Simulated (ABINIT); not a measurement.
# In2S3 (R-3c): G0W0 with ABINIT, start to end, part 2 of 3

Wanted: ground state, empty states, screening and self-energy for In2S3 (R-3c).

ABINIT 10.8.3; PBEsol and many-body steps on it, plane waves. Known limits of the many-body steps: not at the basis limit; mesh may overstate the screening; no spin-orbit coupling; coarse k mesh.

So far. Step 2 (Ground state): The gap is indirect, with the least direct gap 0.22 eV higher.

### Step 3. Bands along the symmetry lines

Level of this step: DFT, PBEsol, plane waves, norm-conserving pseudopotentials (ABINIT).

Levels along a band path, at the cheap level, show where the edges lie and whether the meshes to come will hold them.

Input file run.abi:

```
acell 3*1.0 Angstrom
rprim 
  3.280500000020 1.893997558088 5.856666666700
  -3.280500000020 1.893997558088 5.856666666700
  0.000000000000 -3.787995116177 5.856666666700
ntypat 2
znucl 49 16
natom 10
typat 1 1 1 1 2 2 2 2 2 2
xred 
  0.355000000000 0.355000000000 0.355000000000
  0.145000000000 0.145000000000 0.145000000000
  0.645000000000 0.645000000000 0.645000000000
  0.855000000000 0.855000000000 0.855000000000
  0.560000000000 0.940000000000 0.250000000000
  0.250000000000 0.560000000000 0.940000000000
  0.940000000000 0.250000000000 0.560000000000
  0.440000000000 0.060000000000 0.750000000000
  0.750000000000 0.440000000000 0.060000000000
  0.060000000000 0.750000000000 0.440000000000
pp_dirpath "pseudos"
pseudos "In.upf, S.upf"
ecut 33
iscf -2
irdden 1
kptopt 0
nkpt 24
kpt 
  0.00000000 0.00000000 0.00000000
  0.16666667 0.16666667 0.16666667
  0.33333333 0.33333333 0.33333333
  0.50000000 0.50000000 0.50000000
  0.58787062 0.41212938 0.50000000
  0.67574124 0.32425876 0.50000000
  0.76361186 0.23638814 0.50000000
  0.50000000 -0.23638814 0.23638814
  0.50000000 -0.15759209 0.15759209
  0.50000000 -0.07879605 0.07879605
  0.50000000 0.00000000 0.00000000
  0.33333333 0.00000000 0.00000000
  0.16666667 0.00000000 0.00000000
  0.00000000 0.00000000 0.00000000
  0.12273136 -0.12273136 0.00000000
  0.24546271 -0.24546271 0.00000000
  0.36819407 -0.36819407 0.00000000
  0.63180593 0.00000000 0.36819407
  0.58787062 0.00000000 0.41212938
  0.54393531 0.00000000 0.45606469
  0.50000000 0.00000000 0.50000000
  0.33333333 0.00000000 0.33333333
  0.16666667 0.00000000 0.16666667
  0.00000000 0.00000000 0.00000000
istwfk *1
nband 67
nbdbuf 2
tolwfr 1e-08
nstep 40
prtwf 0
prtvol 0
indata_prefix "in"
outdata_prefix "out"
tmpdata_prefix "tmp"
```

On the command line:

```sh
> OMP_NUM_THREADS=1 mpirun -n 8 abinit run.abi > log
```

Numbers of over 12 decimals in the logs are rounded to 6 here.

Log:

```text
.Version 10.8.3 of ABINIT. v10.8.2 released Aug 2026.

 Symmetries : space group R-3 c (#167); Bravais hR (rhombohedral)
[... echo of the input left out ...]
== DATASET  1 ==================================================================
-   mpi_nproc: 8, omp_nthreads: 1 (-1 if OMP is not activated)

--- !DatasetInfo
iteration_state: {dtset: 1, }
dimensions: {natom: 10, nkpt: 24, mband: 67, nsppol: 1, nspinor: 1, nspden: 1, mpw: 13378, }
cutoff_energies: {ecut:  33.0, pawecutdg:  -1.0, }
electrons: {nelect:   1.20000000E+02, charge:   0.00000000E+00, occopt:   1.00000000E+00, tsmear:   1.00000000E-02, }

 Real(R)+Recip(G) space primitive vectors, cartesian coordinates (Bohr,Bohr^-1):
 R(1)=  6.1992466  3.5791367 11.0674960  G(1)=  0.0806550  0.0465662  0.0301182
 R(2)= -6.1992466  3.5791367 11.0674960  G(2)= -0.0806550  0.0465662  0.0301182
 R(3)=  0.0000000 -7.1582733 11.0674960  G(3)=  0.0000000 -0.0931323  0.0301182
 Unit cell volume ucvol=  1.4733903E+03 bohr^3
 Angles (23,13,12)=  5.61112126E+01  5.61112126E+01  5.61112126E+01 degrees

 getcut: wavevector=  0.0000  0.0000  0.0000  ngfft=  72  72  72
         ecut(hartree)=     33.000   => boxcut(ratio)=   2.11239

--- Pseudopotential description ------------------------------------------------
- In Generated using ONCVPSP code by D. R. Hamann
- 49.00000  21.00000  180301                  znucl, zion, pspdat
12 -116133 2 -1 1940                          pspcod,pspxc,lmax,lloc,mmax
     nproj     2     2     2
  pspatm : epsatm=   33.81349078
         --- l  ekb(1:nproj) -->
             0    8.412439   -0.554044
             1    2.468690   -1.179092
             2   -3.342873   -0.954507
 pspatm: atomic psp has been read  and splines computed

- S Generated using ONCVPSP code by D. R. Hamann
- 16.00000   6.00000  180301                  znucl, zion, pspdat
12 -116133 2 -1 1146                          pspcod,pspxc,lmax,lloc,mmax
     nproj     2     2     2
  pspatm : epsatm=    8.71840686
         --- l  ekb(1:nproj) -->
[...]
pspatm: atomic psp has been read  and splines computed

--------------------------------------------------------------------------------

================================================================================
 prteigrs : about to open file out_EIG
 Non-SCF case, kpt    1 (  0.00000  0.00000  0.00000), residuals and eigenvalues=
  4.96E-09  6.13E-09  4.38E-09  3.40E-09  7.69E-09  1.63E-09  5.61E-09  7.04E-09
  2.00E-09  5.17E-09  1.60E-09  5.02E-09  1.97E-09  6.83E-09  1.70E-09  7.40E-09
  5.35E-09  5.22E-09  2.13E-09  2.59E-09  7.22E-09  7.37E-09  5.40E-09  7.41E-09
[...]
-4.0324E+00 -4.0323E+00 -4.0323E+00 -4.0323E+00 -2.5082E+00 -2.5082E+00
 -2.5082E+00 -2.5082E+00 -2.5078E+00 -2.5078E+00 -2.5078E+00 -2.5078E+00
 -2.5077E+00 -2.5077E+00 -2.5077E+00 -2.5077E+00 -3.4647E-01 -3.4647E-01
[...]
3.6926E-01
[...]
1.5636E-01  1.6239E-01  1.6239E-01  1.6292E-01  1.6660E-01  1.6660E-01
  1.9223E-01  2.5720E-01  2.8985E-01  3.5348E-01  3.5348E-01  3.6740E-01
  3.6926E-01

--- !ResultsGS
iteration_state: {dtset: 1, }
comment   : Summary of ground state results
lattice_vectors:
- [  6.1992466,   3.5791367,  11.0674960, ]
- [ -6.1992466,   3.5791367,  11.0674960, ]
- [  0.0000000,  -7.1582733,  11.0674960, ]
lattice_lengths: [  13.18068,   13.18068,   13.18068, ]
lattice_angles: [ 56.111,  56.111,  56.111, ] # degrees, (23, 13, 12)
lattice_volume:   1.4733903E+03
convergence: {deltae:  0.000E+00, res2:  0.000E+00, residm:  9.983E-09, diffor:  0.000E+00, }
etotal    :  -8.63433535E+02
entropy   :   0.00000000E+00
fermie    :   1.74541601E-01
cartesian_stress_tensor: null
pressure_GPa: null
xred      :
- [  3.5500E-01,   3.5500E-01,   3.5500E-01, In]
- [  1.4500E-01,   1.4500E-01,   1.4500E-01, In]
- [  6.4500E-01,   6.4500E-01,   6.4500E-01, In]
- [  8.5500E-01,   8.5500E-01,   8.5500E-01, In]
- [  5.6000E-01,   9.4000E-01,   2.5000E-01,  S]
- [  2.5000E-01,   5.6000E-01,   9.4000E-01,  S]
- [  9.4000E-01,   2.5000E-01,   5.6000E-01,  S]
- [  4.4000E-01,   6.0000E-02,   7.5000E-01,  S]
- [  7.5000E-01,   4.4000E-01,   6.0000E-02,  S]
- [  6.0000E-02,   7.5000E-01,   4.4000E-01,  S]
cartesian_forces: null
force_length_stats: {min: null, max: null, mean: null, }

 Integrated electronic density in atomic spheres:
 ------------------------------------------------
 Atom  Sphere_radius  Integrated_density
[...]
================================================================================

 ----iterations are completed or convergence reached----

 Mean square residual over all n,k,spin=   49.603E-10; max=  99.825E-10
 reduced coordinates (array xred) for   10 atoms
[...]
cartesian coordinates (angstrom) at end:
    1      0.000000    -3.6e-13     6.237350
    2     -0.000000    -1.5e-13     2.547650
    3      0.000000    -6.5e-13    11.332650
[...]
9      1.016955     2.026577     7.320833
   10     -2.263545    -0.132580     7.320833
 length scales=  1.889726125908  1.889726125908  1.889726125908 bohr
              =  1.000000000000  1.000000000000  1.000000000000 angstroms
 prteigrs : about to open file out_EIG
 Eigenvalues (hartree) for nkpt=  24  k points:
 kpt#   1, nband= 67, wtk=  1.00000, kpt=  0.0000  0.0000  0.0000 (reduced coord)
[...]
kpt#   2, nband= 67, wtk=  1.00000, kpt=  0.1667  0.1667  0.1667 (reduced coord)
[...]
kpt#   3, nband= 67, wtk=  1.00000, kpt=  0.3333  0.3333  0.3333 (reduced coord)
[...]
kpt#  23, nband= 67, wtk=  1.00000, kpt=  0.1667  0.0000  0.1667 (reduced coord)
[...]
0.34793    0.35555    0.36518
 kpt#  24, nband= 67, wtk=  1.00000, kpt=  0.0000  0.0000  0.0000 (reduced coord)
[...]
0.06267    0.06267    0.06772    0.13388    0.13388    0.15636    0.15636    0.16239
   0.16239    0.16292    0.16660    0.16660    0.19223    0.25720    0.28985    0.35348
   0.35348    0.36740    0.36926

== END DATASET(S) ==============================================================
================================================================================

 -outvars: echo values of variables after computation  --------
            nband          67
             nkpt          24
          spgroup         167
 [... the other variables as echoed above ...]

 Calculation completed.
```

Wall time 3.1 min (8 MPI ranks of Arm Neoverse N1, shared host); peak memory 1.1 GiB.

Numbers from this step:

```
gap                        : 0.4675 eV
k of the valence top       : 0.1227, -0.1227, 0
k of the conduction bottom : 0, 0, 0
least direct gap           : 0.6974 eV
```

The gap is 0.467 eV, −0.014 eV from the run before at this level.

The electronic bands at the labelled points (eV, zero at the top of the highest filled band):

| point | band 57 | band 58 | band 59 | band 60 | band 61 | band 62 | band 63 | band 64 |
| --- | --- | --- | --- | --- | --- | --- | --- | --- |
| Γ | -0.34 | -0.33 | -0.23 | -0.23 | 0.47 | 2.24 | 3.12 | 4.86 |
| T | -0.33 | -0.33 | -0.33 | -0.33 | 2.03 | 2.03 | 3.50 | 3.50 |
| H2 | -0.60 | -0.60 | -0.36 | -0.36 | 2.42 | 2.42 | 3.08 | 3.08 |
| jump to H0 | -0.60 | -0.60 | -0.36 | -0.36 | 2.42 | 2.42 | 3.08 | 3.08 |
| L | -0.96 | -0.96 | -0.15 | -0.15 | 2.25 | 2.25 | 3.14 | 3.14 |
| Γ | -0.34 | -0.33 | -0.23 | -0.23 | 0.47 | 2.24 | 3.12 | 4.86 |
| S0 | -0.62 | -0.51 | -0.48 | -0.20 | 2.28 | 2.51 | 2.74 | 3.11 |
| jump to S2 | -0.62 | -0.51 | -0.48 | -0.20 | 2.28 | 2.51 | 2.74 | 3.11 |
| F | -0.92 | -0.64 | -0.21 | -0.17 | 2.58 | 2.88 | 2.90 | 3.42 |
| Γ | -0.34 | -0.33 | -0.23 | -0.23 | 0.47 | 2.24 | 3.12 | 4.86 |

### Step 4. Empty states on the mesh, 2×2×2 mesh, 203 bands

The sums over transitions need many empty states on a uniform mesh; this step solves for them.

Input file run.abi:

```
acell 3*1.0 Angstrom
rprim 
  3.280500000020 1.893997558088 5.856666666700
  -3.280500000020 1.893997558088 5.856666666700
  0.000000000000 -3.787995116177 5.856666666700
ntypat 2
znucl 49 16
natom 10
typat 1 1 1 1 2 2 2 2 2 2
xred 
  0.355000000000 0.355000000000 0.355000000000
  0.145000000000 0.145000000000 0.145000000000
  0.645000000000 0.645000000000 0.645000000000
  0.855000000000 0.855000000000 0.855000000000
  0.560000000000 0.940000000000 0.250000000000
  0.250000000000 0.560000000000 0.940000000000
  0.940000000000 0.250000000000 0.560000000000
  0.440000000000 0.060000000000 0.750000000000
  0.750000000000 0.440000000000 0.060000000000
  0.060000000000 0.750000000000 0.440000000000
pp_dirpath "pseudos"
pseudos "In.upf, S.upf"
ecut 33
ngkpt 2 2 2
nshiftk 1
shiftk 0 0 0
kptopt 1
chksymbreak 0
iscf -2
irdden 1
istwfk *1
nband 203
nbdbuf 18
tolwfr 1e-09
nstep 60
prtvol 0
indata_prefix "in"
outdata_prefix "out"
tmpdata_prefix "tmp"
```

On the command line:

```sh
> OMP_NUM_THREADS=2 mpirun -n 4 abinit run.abi > log
```

Log:

```text
.Version 10.8.3 of ABINIT. v10.8.2 released Aug 2026.

 Symmetries : space group R-3 c (#167); Bravais hR (rhombohedral)
[... echo of the input left out ...]
== DATASET  1 ==================================================================
-   mpi_nproc: 4, omp_nthreads: 2 (-1 if OMP is not activated)

--- !DatasetInfo
iteration_state: {dtset: 1, }
dimensions: {natom: 10, nkpt: 4, mband: 203, nsppol: 1, nspinor: 1, nspden: 1, mpw: 13350, }
cutoff_energies: {ecut:  33.0, pawecutdg:  -1.0, }
electrons: {nelect:   1.20000000E+02, charge:   0.00000000E+00, occopt:   1.00000000E+00, tsmear:   1.00000000E-02, }

 Real(R)+Recip(G) space primitive vectors, cartesian coordinates (Bohr,Bohr^-1):
 R(1)=  6.1992466  3.5791367 11.0674960  G(1)=  0.0806550  0.0465662  0.0301182
 R(2)= -6.1992466  3.5791367 11.0674960  G(2)= -0.0806550  0.0465662  0.0301182
 R(3)=  0.0000000 -7.1582733 11.0674960  G(3)=  0.0000000 -0.0931323  0.0301182
 Unit cell volume ucvol=  1.4733903E+03 bohr^3
 Angles (23,13,12)=  5.61112126E+01  5.61112126E+01  5.61112126E+01 degrees

 getcut: wavevector=  0.0000  0.0000  0.0000  ngfft=  72  72  72
         ecut(hartree)=     33.000   => boxcut(ratio)=   2.11239

--- Pseudopotential description ------------------------------------------------
- In Generated using ONCVPSP code by D. R. Hamann
- 49.00000  21.00000  180301                  znucl, zion, pspdat
12 -116133 2 -1 1940                          pspcod,pspxc,lmax,lloc,mmax
     nproj     2     2     2
  pspatm : epsatm=   33.81349078
         --- l  ekb(1:nproj) -->
             0    8.412439   -0.554044
             1    2.468690   -1.179092
             2   -3.342873   -0.954507
 pspatm: atomic psp has been read  and splines computed

- S Generated using ONCVPSP code by D. R. Hamann
- 16.00000   6.00000  180301                  znucl, zion, pspdat
12 -116133 2 -1 1146                          pspcod,pspxc,lmax,lloc,mmax
     nproj     2     2     2
  pspatm : epsatm=    8.71840686
         --- l  ekb(1:nproj) -->
[...]
pspatm: atomic psp has been read  and splines computed

--------------------------------------------------------------------------------

================================================================================
 prteigrs : about to open file out_EIG
 Non-SCF case, kpt    1 (  0.00000  0.00000  0.00000), residuals and eigenvalues=
  3.69E-10  4.23E-10  4.98E-10  4.25E-10  5.98E-10  5.11E-10  8.15E-10  5.85E-10
  2.15E-10  6.01E-10  1.92E-10  6.67E-10  4.66E-10  9.56E-10  1.82E-10  8.84E-10
  4.26E-10  5.02E-10  2.77E-10  5.77E-10  1.37E-10  3.24E-10  2.03E-10  3.12E-10
[...]
-4.0324E+00 -4.0323E+00 -4.0323E+00 -4.0323E+00 -2.5082E+00 -2.5082E+00
 -2.5082E+00 -2.5082E+00 -2.5078E+00 -2.5078E+00 -2.5078E+00 -2.5078E+00
 -2.5077E+00 -2.5077E+00 -2.5077E+00 -2.5077E+00 -3.4647E-01 -3.4647E-01
[...]
1.4380E+00  1.4459E+00  1.4634E+00  1.4638E+00  1.4638E+00  1.4659E+00
  1.4786E+00  1.4786E+00  1.4940E+00  1.4994E+00  1.4994E+00  1.5136E+00
  1.5139E+00  1.5141E+00  1.5283E+00  1.5303E+00  1.5439E+00
 prteigrs : prtvol=0 or 1, do not print more k-points.

--- !ResultsGS
iteration_state: {dtset: 1, }
comment   : Summary of ground state results
lattice_vectors:
- [  6.1992466,   3.5791367,  11.0674960, ]
- [ -6.1992466,   3.5791367,  11.0674960, ]
- [  0.0000000,  -7.1582733,  11.0674960, ]
lattice_lengths: [  13.18068,   13.18068,   13.18068, ]
lattice_angles: [ 56.111,  56.111,  56.111, ] # degrees, (23, 13, 12)
lattice_volume:   1.4733903E+03
convergence: {deltae:  0.000E+00, res2:  0.000E+00, residm:  9.964E-10, diffor:  0.000E+00, }
etotal    :  -8.63433535E+02
entropy   :   0.00000000E+00
fermie    :   1.74541601E-01
cartesian_stress_tensor: null
pressure_GPa: null
xred      :
- [  3.5500E-01,   3.5500E-01,   3.5500E-01, In]
- [  1.4500E-01,   1.4500E-01,   1.4500E-01, In]
- [  6.4500E-01,   6.4500E-01,   6.4500E-01, In]
- [  8.5500E-01,   8.5500E-01,   8.5500E-01, In]
- [  5.6000E-01,   9.4000E-01,   2.5000E-01,  S]
- [  2.5000E-01,   5.6000E-01,   9.4000E-01,  S]
- [  9.4000E-01,   2.5000E-01,   5.6000E-01,  S]
- [  4.4000E-01,   6.0000E-02,   7.5000E-01,  S]
- [  7.5000E-01,   4.4000E-01,   6.0000E-02,  S]
- [  6.0000E-02,   7.5000E-01,   4.4000E-01,  S]
cartesian_forces: null
force_length_stats: {min: null, max: null, mean: null, }

 Integrated electronic density in atomic spheres:
 ------------------------------------------------
 Atom  Sphere_radius  Integrated_density
[...]
================================================================================

 ----iterations are completed or convergence reached----

 Mean square residual over all n,k,spin=   44.369E-11; max=  99.642E-11
 reduced coordinates (array xred) for   10 atoms
[...]
0.060000000000      0.750000000000      0.440000000000

 cartesian coordinates (angstrom) at end:
    1      0.000000    -3.6e-13     6.237350
    2     -0.000000    -1.5e-13     2.547650
    3      0.000000    -6.5e-13    11.332650
[...]
9      1.016955     2.026577     7.320833
   10     -2.263545    -0.132580     7.320833
 length scales=  1.889726125908  1.889726125908  1.889726125908 bohr
              =  1.000000000000  1.000000000000  1.000000000000 angstroms
 prteigrs : about to open file out_EIG
 Eigenvalues (hartree) for nkpt=   4  k points:
 kpt#   1, nband=203, wtk=  0.12500, kpt=  0.0000  0.0000  0.0000 (reduced coord)
[...]
1.40949    1.43801    1.43801    1.44589    1.46342    1.46377    1.46377    1.46592
   1.47861    1.47861    1.49395    1.49940    1.49941    1.51363    1.51388    1.51414
   1.52832    1.53033    1.54386
 prteigrs : prtvol=0 or 1, do not print more k-points.

== END DATASET(S) ==============================================================
================================================================================

 -outvars: echo values of variables after computation  --------
            nband         203
             nkpt           4
          spgroup         167
 [... the other variables as echoed above ...]

 Calculation completed.
```

It took 3.1 min on 4 MPI ranks; peak memory 0.59 GiB; 20 min of CPU time.

This step gave:

| Item | Value |
| --- | --- |
| gap | 0.6218 eV |
| k of the valence top | 0.5, 0, 0 |
| k of the conduction bottom | 0, 0, 0 |
| least direct gap | 0.6974 eV |
| k points computed | 4 |
| lowest point of the top converged band, above the valence top | 33.75 eV |

On this mesh the gap is 0.622 eV. The earlier step found 0.481 eV, so this mesh misses an edge.

### Step 5. Screening, 2×2×2 mesh, 185 bands, screening to 87.1 eV

The RPA dielectric matrix is built and inverted for each q.

This step: RPA screening on PBEsol, plane waves, norm-conserving pseudopotentials.

run.abi: that of step 4 with these lines changed.

```diff
@@ -28,10 +28,11 @@
 chksymbreak 0
-iscf -2
-irdden 1
 istwfk *1
-nband 203
-nbdbuf 18
-tolwfr 1e-09
-nstep 60
-prtvol 0
+occopt 1
+irdwfk 1
+optdriver 3
+nband 185
+ecuteps 3.2
+inclvkb 2
+awtr 1
+symchi 1
 indata_prefix "in"
```

On the command line:

```sh
> OMP_NUM_THREADS=1 mpirun -n 8 abinit run.abi > log
```

Log:

```text
.Version 10.8.3 of ABINIT. v10.8.2 released Aug 2026.

 Symmetries : space group R-3 c (#167); Bravais hR (rhombohedral)
[... echo of the input left out ...]
== DATASET  1 ==================================================================
-   mpi_nproc: 8, omp_nthreads: 1 (-1 if OMP is not activated)

--- !DatasetInfo
iteration_state: {dtset: 1, }
dimensions: {natom: 10, nkpt: 4, mband: 185, nsppol: 1, nspinor: 1, nspden: 1, mpw: 13350, }
cutoff_energies: {ecut:  33.0, pawecutdg:  -1.0, }
electrons: {nelect:   1.20000000E+02, charge:   0.00000000E+00, occopt:   1.00000000E+00, tsmear:   1.00000000E-02, }

 SCREENING: Calculation of the susceptibility and dielectric matrices

 Based on a program developped by R.W. Godby, V. Olevano, G. Onida, and L. Reining.
 Incorporated in ABINIT by V. Olevano, G.-M. Rignanese, and M. Torrent.
.Using double precision arithmetic ; gwpc =  8

[... cell and pseudopotentials left out ...]
--------------------------------------------------------------------------------

 ==== K-mesh for the wavefunctions ====
 Number of points in the irreducible wedge :     4
[... list of points left out ...]
 Together with 12 symmetry operations and time-reversal symmetry
 yields     8 points in the full Brillouin Zone.

 ==== Q-mesh for the screening function ====
 Number of points in the irreducible wedge :     4
[... list of points left out ...]
 Together with 12 symmetry operations and time-reversal symmetry
 yields     8 points in the full Brillouin Zone.

 setmesh: FFT mesh size selected  =    48x   48x   48
          total number of points  =       110592

 vcoul_init : cutoff-mode = AUXILIARY_FUNCTION
 q-points for optical limit:   1
     1)      0.000010    0.000020    0.000030

- screening: taking advantage of time-reversal symmetry
- Maximum band index for partially occupied states nbvw = 60
- Remaining bands to be divided among processors   nbcw = 125
- Number of bands treated by each node ~15

 Number of electrons calculated from density =  120.0000; Expected =  120.0000
 average of density, n =  0.081445
 r_s =    1.4311
 omega_plasma =   27.5288 [eV]

 calculating chi0 at frequencies [eV] :
  1    0.000000E+00    0.000000E+00
  2    0.000000E+00    2.752880E+01

--------------------------------------------------------------------------------
  q-point number  1        q = ( 0.000000, 0.000000, 0.000000) [r.l.u.]
--------------------------------------------------------------------------------
[... chi0 elements left out ...]
 For q-point:  0.000010 0.000020 0.000030
  dielectric constant =  41.3187
  dielectric constant without local fields =  43.5633

  Average fulfillment of the sum rule on Im[epsilon] for q-point    1 :     38.35  [%]
[... wings left out ...]
  q-point number  2        q = ( 0.500000, 0.000000, 0.000000) [r.l.u.]
--------------------------------------------------------------------------------
[... chi0 elements left out ...]
  Average fulfillment of the sum rule on Im[epsilon] for q-point    2 :     42.15  [%]

 [... 2 further q-points ...]
```

The job ended after 4 min (8 MPI ranks; peak memory 6.4 GiB).

Numbers from this step:

| Property | Result |
| --- | --- |
| ε∞ with local fields, on this mesh, along the program's q direction | 41.32 |
| the same without local fields | 43.56 |
| plasma frequency | 27.53 eV |
| plane waves in the screening matrix | 405 |

Local fields lower ε∞ by 5 %. On a Γ-centred mesh this coarse the value itself is usually too large, while a short band sum pulls it down.

(Continued in part 3 of 3.)

[Paths, hosts, dates, memory and timing lines, banners, echoed tables and standing remarks are left out of the program output.]

[Logs are printed without paths, hosts, clocks, repeated set-up lines and the standing remarks that a program may print on its own settings, such as how far it seeks lower states.]

[Runs of the session that timed out or met a known fault of the program may be left out.]

[Hosts, paths, dates, database ids (printed as entryN), source tags and the programs' standing remarks are cut or masked in the printed files.]

[G0W0 gaps are taken among the corrected bands and points alone; a level outside them can change the order at an edge.]

[Where the unnamed code stands beside ABINIT at settings called matched, ABINIT's density can come from a denser mesh and the files from another edition; pairs whose starting gaps differed by over 0.03 eV were left out, so agreement reads better than it is.]
